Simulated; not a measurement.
# EuIr2: parallel and opposed starts

Wanted: the moments of EuIr2 and the energy of each order that was tried.

Calculated with an electronic-structure code; LDA with U = 6 eV on Eu f; plane-wave spin-polarised DFT, collinear, default PAW files, self-consistent single point.

Report form: the programs' logs are mostly left out.

### 1. The starting structure

Symmetry: Fd-3m, No. 227, cubic system. The conventional cell has a = 7.634 Å, b = 7.634 Å, c = 7.634 Å, α = 90.00°, β = 90.00°, γ = 90.00°. Nearest to Eu lie 12 Ir at 3.16 Å and 4 Eu at 3.31 Å. Ir has 6 Ir at 2.70 Å and 6 Eu at 3.16 Å nearest. Farther neighbours are not listed.

Structure file:

```cif
data_structure
_symmetry_space_group_name_H-M 'Fd-3m:1'
_symmetry_Int_Tables_number 227
_cell_length_a 7.6341
_cell_length_b 7.6341
_cell_length_c 7.6341
_cell_angle_alpha 90.000
_cell_angle_beta 90.000
_cell_angle_gamma 90.000
_cell_volume 444.92
loop_
_atom_site_label
_atom_site_type_symbol
_atom_site_symmetry_multiplicity
_atom_site_Wyckoff_symbol
_atom_site_fract_x
_atom_site_fract_y
_atom_site_fract_z
_atom_site_occupancy
Eu1 Eu 8 a 0.25000 0.25000 0.25000 1
Ir1 Ir 16 d 0.37500 0.62500 0.37500 1
```

### 2. Start 1: ferro ++

The density is converged from the given moments; the state reached depends on that start.

All moments start parallel, the simplest order.

input.yaml reads:

```yaml
crystal:
  lattice:
    - [0.0, 3.81706779, 3.81706779]
    - [3.81706779, 0.0, 3.81706779]
    - [3.81706779, 3.81706779, 0.0]
  atoms:
    - { symbol: Eu, position: [0.75, 0.75, 0.75], spin: 7.0 }
    - { symbol: Eu, position: [0.5, 0.5, 0.5], spin: 7.0 }
    - { symbol: Ir, position: [0.125, 0.625, 0.125] }
    - { symbol: Ir, position: [0.125, 0.125, 0.625] }
    - { symbol: Ir, position: [0.625, 0.125, 0.125] }
    - { symbol: Ir, position: [0.125, 0.125, 0.125] }
magnetization:
  spin_polarized: true
kpoints:
  mp_grid: { grid: [8, 8, 8] }
hamiltonian:
  xc: lda
  hubbard:
    sites: [{ species: Eu, l: f, u_eff: 6.0 }]
    projectors: ortho-atomic
scf:
  occupations: { method: fermi_dirac, width: 0.1 }
  lower_state_search: "off"
checkpoint:
  write: ground.run
  compress: false
  write_wavefunctions: false
  write_every: 100000
```

Run with:

```bash
$ dft run input.yaml --threads 4 --pin off --max-ram 8192MiB --backend cpu --events-out ev --progress --plain --runs-dir out
```

Elapsed: 11 s, on 4 threads of Arm Neoverse V2, shared host; peak memory 0.76 GiB.

Site moment by atom:

```tsv
atom	site moment (μB)
Eu1	6.84
Eu2	6.84
Ir3	-0.19
Ir4	-0.19
Ir5	-0.19
Ir6	-0.19
```

The run ends ferromagnetic, with moments up to 6.84 μB.

### 3. Order 2, typed as antiferro +−

Now an order with opposed moments, at the same cutoff and smearing.

Changes to input.yaml since step 2:

```diff
@@ -7,3 +7,3 @@
     - { symbol: Eu, position: [0.75, 0.75, 0.75], spin: 7.0 }
-    - { symbol: Eu, position: [0.5, 0.5, 0.5], spin: 7.0 }
+    - { symbol: Eu, position: [0.5, 0.5, 0.5], spin: -7.0 }
     - { symbol: Ir, position: [0.125, 0.625, 0.125] }
@@ -29 +29,6 @@
   write_every: 100000
+output:
+  write_density: true
+  write_potential: true
+  elf: true
+  volumetric_format: npy
```

Elapsed: 20 s, on 4 threads; peak memory 0.73 GiB.

Site moment by atom:

```tsv
atom	site moment (μB)
Eu1	6.81
Eu2	-6.81
Ir3	0.00
Ir4	0.00
Ir5	0.00
Ir6	0.00
```

The run ends antiferromagnetic, with moments up to 6.81 μB, 10.4 meV an atom above the first run in free energy.

Spin density in the ac plane of a cell with a along [110], b along [-110] and c along [001] of the cube at fractional y = 0.000, with atoms of Eu and Ir within 0.2 Å of it.

Ten even steps from '0' (-14 e/Å³) to '9' (15 e/Å³), each cell a mean:
```
134444444444442134444444444442
444444444444444444444444444444
444444444444444444444444444444
444444444444444444444444444444
444444444444444444444444444444
444444444444444444444444444444
444444444444444444444444444444
444444444444444444444444444444
444444444444444444444444444444
444444444444444444444444444444
444444444444444444444444444444
444444444444444444444444444444
444444444444444444444444444444
444444455444444444444455444444
444444576544444444444576544444
444445698544444444445698544444
444444576544444444444576544444
444444455444444444444455444444
444444444444444444444444444444
344444444444443344444444444443
034444444444441034444444444441
```
Columns run along a (10.8 Å), rows up along c (7.6 Å), edges of the conventional cell, whose origin can differ from the input's. Atoms in or near the plane, at fractional coordinates: Eu at (0.25, 0.25), Eu at (0.75, 0.25), Eu at (0.00, 0.00), Eu at (0.50, 0.00), Ir at (0.38, 0.62), Ir at (0.88, 0.62), Ir at (0.12, 0.62), Ir at (0.62, 0.62).

Valence density in the ac plane of a cell with a along [110], b along [-110] and c along [001] of the cube at fractional y = 0.000, with atoms of Eu and Ir within 0.2 Å of it. It is the smooth field of the valence electrons, not physical close to the nuclei.

Ten even steps from '0' (0 e/Å³) to '9' (14 e/Å³), each cell a mean:
```
731000000000026731000000000026
210000000000002210000000000002
000000000000000000000000000000
000000000000000000000000000000
000000000000000000000000000000
000110000011100000110000011100
002442000135310002442000135310
003663000256520003663000256520
003553000145410003553000145410
001221000012100001221000012100
000000000000000000000000000000
000000000000000000000000000000
000000000000000000000000000000
000000111000000000000111000000
000000364100000000000364100000
000001597200000000001597200000
000000365100000000000365100000
000000111000000000000111000000
100000000000001100000000000001
420000000000013420000000000013
941000000000027941000000000027
```
Columns run along a (10.8 Å), rows up along c (7.6 Å), edges of the conventional cell, whose origin can differ from the input's. Atoms in or near the plane, at fractional coordinates: Eu at (0.25, 0.25), Eu at (0.75, 0.25), Eu at (0.00, 0.00), Eu at (0.50, 0.00), Ir at (0.38, 0.62), Ir at (0.88, 0.62), Ir at (0.12, 0.62), Ir at (0.62, 0.62).

ELF in the ac plane of a cell with a along [110], b along [-110] and c along [001] of the cube at fractional y = 0.000, with atoms of Eu and Ir within 0.2 Å of it. It is the smooth field of the valence electrons, not physical close to the nuclei.

Ten even steps from '0' (0.05) to '9' (0.75), each cell a mean:
```
498213333321596498213333321596
995113444321379995113444321379
641123444331135641123444331135
111234433433211111234433433211
233333333333332233333333333332
335654333356643335654333356643
347887433588853347887433588853
347668433675763347668433675763
347777433687863347777433687863
335775333577633335775333577633
333344333343333333344333343333
333332111223343333332111223343
443311244212344443311244212344
443214899621234443214899621234
433127967951234433127967951234
332039704961133332039704961133
110038968951011110038968951011
320015899720012320015899720012
874001354200268874001354200268
897200111000599897200111000599
189302222211694189302222211694
```
Columns run along a (10.8 Å), rows up along c (7.6 Å), edges of the conventional cell, whose origin can differ from the input's. Atoms in or near the plane, at fractional coordinates: Eu at (0.25, 0.25), Eu at (0.75, 0.25), Eu at (0.00, 0.00), Eu at (0.50, 0.00), Ir at (0.38, 0.62), Ir at (0.88, 0.62), Ir at (0.12, 0.62), Ir at (0.62, 0.62).

### 4. Order 3, typed as antiferro q=(0,1/2,1/2) +−+−

Wavevectors q are in fractions of the reciprocal vectors of the first cell as typed.

This order needs a doubled cell of 12 atoms.

input.yaml, the sections that differ from step 3:

```yaml
crystal:
  lattice:
    - [0.0, 3.81706779, 3.81706779]
    - [7.63413558, 0.0, 7.63413558]
    - [7.63413558, 3.81706779, 3.81706779]
  atoms:
    - { symbol: Eu, position: [0.75, 0.0, 0.75], spin: 7.0 }
    - { symbol: Eu, position: [0.75, 0.5, 0.75], spin: -7.0 }
    - { symbol: Eu, position: [0.5, 0.0, 0.5], spin: 7.0 }
    - { symbol: Eu, position: [0.5, 0.5, 0.5], spin: -7.0 }
    - { symbol: Ir, position: [0.125, 0.25, 0.125] }
    - { symbol: Ir, position: [0.125, 0.75, 0.125] }
    - { symbol: Ir, position: [0.125, 0.75, 0.625] }
    - { symbol: Ir, position: [0.125, 0.25, 0.625] }
    - { symbol: Ir, position: [0.625, 0.0, 0.125] }
    - { symbol: Ir, position: [0.625, 0.5, 0.125] }
    - { symbol: Ir, position: [0.125, 0.0, 0.125] }
    - { symbol: Ir, position: [0.125, 0.5, 0.125] }
kpoints:
  mp_grid: { grid: [8, 4, 8] }
# magnetization, hamiltonian, scf, checkpoint: as in step 3
# output: removed
```

Wall time 55 s (4 threads); peak memory 3.1 GiB.

Site moment by atom:

```tsv
atom	site moment (μB)
Eu1	6.82
Eu2	-6.82
Eu3	6.82
Eu4	-6.82
Ir5	0.00
Ir6	0.00
Ir7	0.00
Ir8	0.00
Ir9	0.03
Ir10	-0.03
Ir11	0.03
Ir12	-0.03
```

The run ends antiferromagnetic, with moments up to 6.82 μB, 7.47 meV an atom above the first run in free energy.

### 5. Order 4, typed as antiferro q=(0,0,1/2) +−−+

A self-consistent run from these starting moments shows which magnetic state they lead to.

The cell is doubled to 12 atoms to hold this order.

This run holds the same structure in another cell (b 10.796 → 5.398 Å, c 9.350 → 10.796 Å, α 30.0 → 60.0°, β 54.7 → 60.0°).

input.yaml, the sections that differ from step 4:

```yaml
crystal:
  lattice:
    - [0.0, 3.81706779, 3.81706779]
    - [3.81706779, 0.0, 3.81706779]
    - [7.63413558, 7.63413558, 0.0]
  atoms:
    - { symbol: Eu, position: [0.75, 0.75, 0.375], spin: 7.0 }
    - { symbol: Eu, position: [0.75, 0.75, 0.875], spin: -7.0 }
    - { symbol: Eu, position: [0.5, 0.5, 0.25], spin: -7.0 }
    - { symbol: Eu, position: [0.5, 0.5, 0.75], spin: 7.0 }
    - { symbol: Ir, position: [0.125, 0.625, 0.0625] }
    - { symbol: Ir, position: [0.125, 0.625, 0.5625] }
    - { symbol: Ir, position: [0.125, 0.125, 0.3125] }
    - { symbol: Ir, position: [0.125, 0.125, 0.8125] }
    - { symbol: Ir, position: [0.625, 0.125, 0.0625] }
    - { symbol: Ir, position: [0.625, 0.125, 0.5625] }
    - { symbol: Ir, position: [0.125, 0.125, 0.0625] }
    - { symbol: Ir, position: [0.125, 0.125, 0.5625] }
kpoints:
  mp_grid: { grid: [8, 8, 4] }
# magnetization, hamiltonian, scf, checkpoint: as in step 4
```

The job ended after 56 s (4 threads; peak memory 2.2 GiB; 3.7 min of CPU time).

The run ends antiferromagnetic, with moments up to 6.82 μB, 7.27 meV an atom above the first run in free energy.

### 6. Run 5 (antiferro q=(0,0,1/2) +−+−)

This order needs a doubled cell of 12 atoms.

Changes to input.yaml since step 5:

```diff
@@ -8,4 +8,4 @@
     - { symbol: Eu, position: [0.75, 0.75, 0.875], spin: -7.0 }
-    - { symbol: Eu, position: [0.5, 0.5, 0.25], spin: -7.0 }
-    - { symbol: Eu, position: [0.5, 0.5, 0.75], spin: 7.0 }
+    - { symbol: Eu, position: [0.5, 0.5, 0.25], spin: 7.0 }
+    - { symbol: Eu, position: [0.5, 0.5, 0.75], spin: -7.0 }
     - { symbol: Ir, position: [0.125, 0.625, 0.0625] }
```

It took 55 s on 4 threads; peak memory 2.2 GiB.

The run ends antiferromagnetic, with moments up to 6.83 μB, 7.05 meV an atom above the first run in free energy.

### 7. Ranking

Lowest of the starts tried; no proof of the ground state. Ranking, by row:

```tsv
typed order	final state	order kept	energy over the lowest (meV an atom)	energy (meV a magnetic atom)	largest moment (μB)	net moment (μB a cell)	atoms
ferro ++	ferromagnetic	yes	0	0	6.844	13.27	6
antiferro q=(0,0,1/2) +-+-	antiferromagnetic	yes	7.051	21.15	6.826	0	12
antiferro q=(0,0,1/2) +--+	antiferromagnetic	yes	7.267	21.8	6.816	0	12
antiferro q=(0,1/2,1/2) +-+-	antiferromagnetic	yes	7.467	22.4	6.819	0	12
antiferro +-	antiferromagnetic	yes	10.37	31.1	6.812	0	6
```

### 8. Check by the couplings

Couplings from a run on the lowest state (constrained moments), the nearest shells, then any above a tenth of the largest J:

```tsv
pair	distance (Å)	mean J (meV)	range within the shell (meV)
Eu–Eu	3.31	1.92	0
Eu–Eu	5.40	0.376	0
Eu–Eu	6.33	0.559	0
Eu–Eu	7.63	0.0616	0
Eu–Eu	8.32	0.0102	0
Eu–Eu	9.35	0.0184	0
Eu–Eu	9.92	0.0236	0.012
```

With E = −Σ J e·e over ordered pairs, summed pair by pair out to 10.80 Å, the orders cost (meV a magnetic atom):

```tsv
typed order	self-consistent	from the couplings
ferro ++	0.0	0.0
antiferro q=(0,0,1/2) +-+-	21.2	20.2
antiferro q=(0,0,1/2) +--+	21.8	21.0
antiferro q=(0,1/2,1/2) +-+-	22.4	21.5
antiferro +-	31.1	29.8
```

### 9. Outcome

| Property | Result |
| --- | --- |
| lowest state found | ferromagnetic (typed ferro ++) |
| largest site moment in that state | 6.84 μB |
| net moment a cell in that state | 13.3 μB |
| next state | antiferromagnetic, 21.2 meV a magnetic atom higher |

**Reading.** Of the runs that finished, the ferromagnetic state from the start «ferro ++» lies lowest, with moments up to 6.84 μB, 21 meV a magnetic atom below the next, an antiferromagnetic state. The moments on Eu change by no more than 1 % between the orders, so they keep their size. The couplings rank the orders as the self-consistent runs do; the largest miss is 1.30 meV, on an order at 31.1 meV.

**Limits.** Only free energies at a smearing of 0.1 eV are compared; with states at the Fermi level the differences shift at zero width. Only 5 distinct end states were reached, which is no proof of the ground state: further patterns and wavevectors are not in the ranking. The cell is a computed entry of a database, at its computed volume; whether it is the phase that this substance takes at low temperature was not checked, so the results belong to this structure alone. The program's own search for lower states was off in the run that this rests on. The 4f shell is half filled, so it carries no orbital moment to first order.

[Logs and program files are shortened in this print: banners, set-up blocks, solver, clock and traceback lines can be left out without a mark of their own.]

[Logs are printed without paths, hosts, clocks, repeated set-up lines and the standing remarks that a program may print on its own settings, such as how far it seeks lower states.]

[Hosts, paths, dates, database ids (printed as entryN), source tags and the programs' standing remarks are cut or masked in the printed files.]

[Where a cell is said to come from a database of computed structures, the database is the Materials Project.]
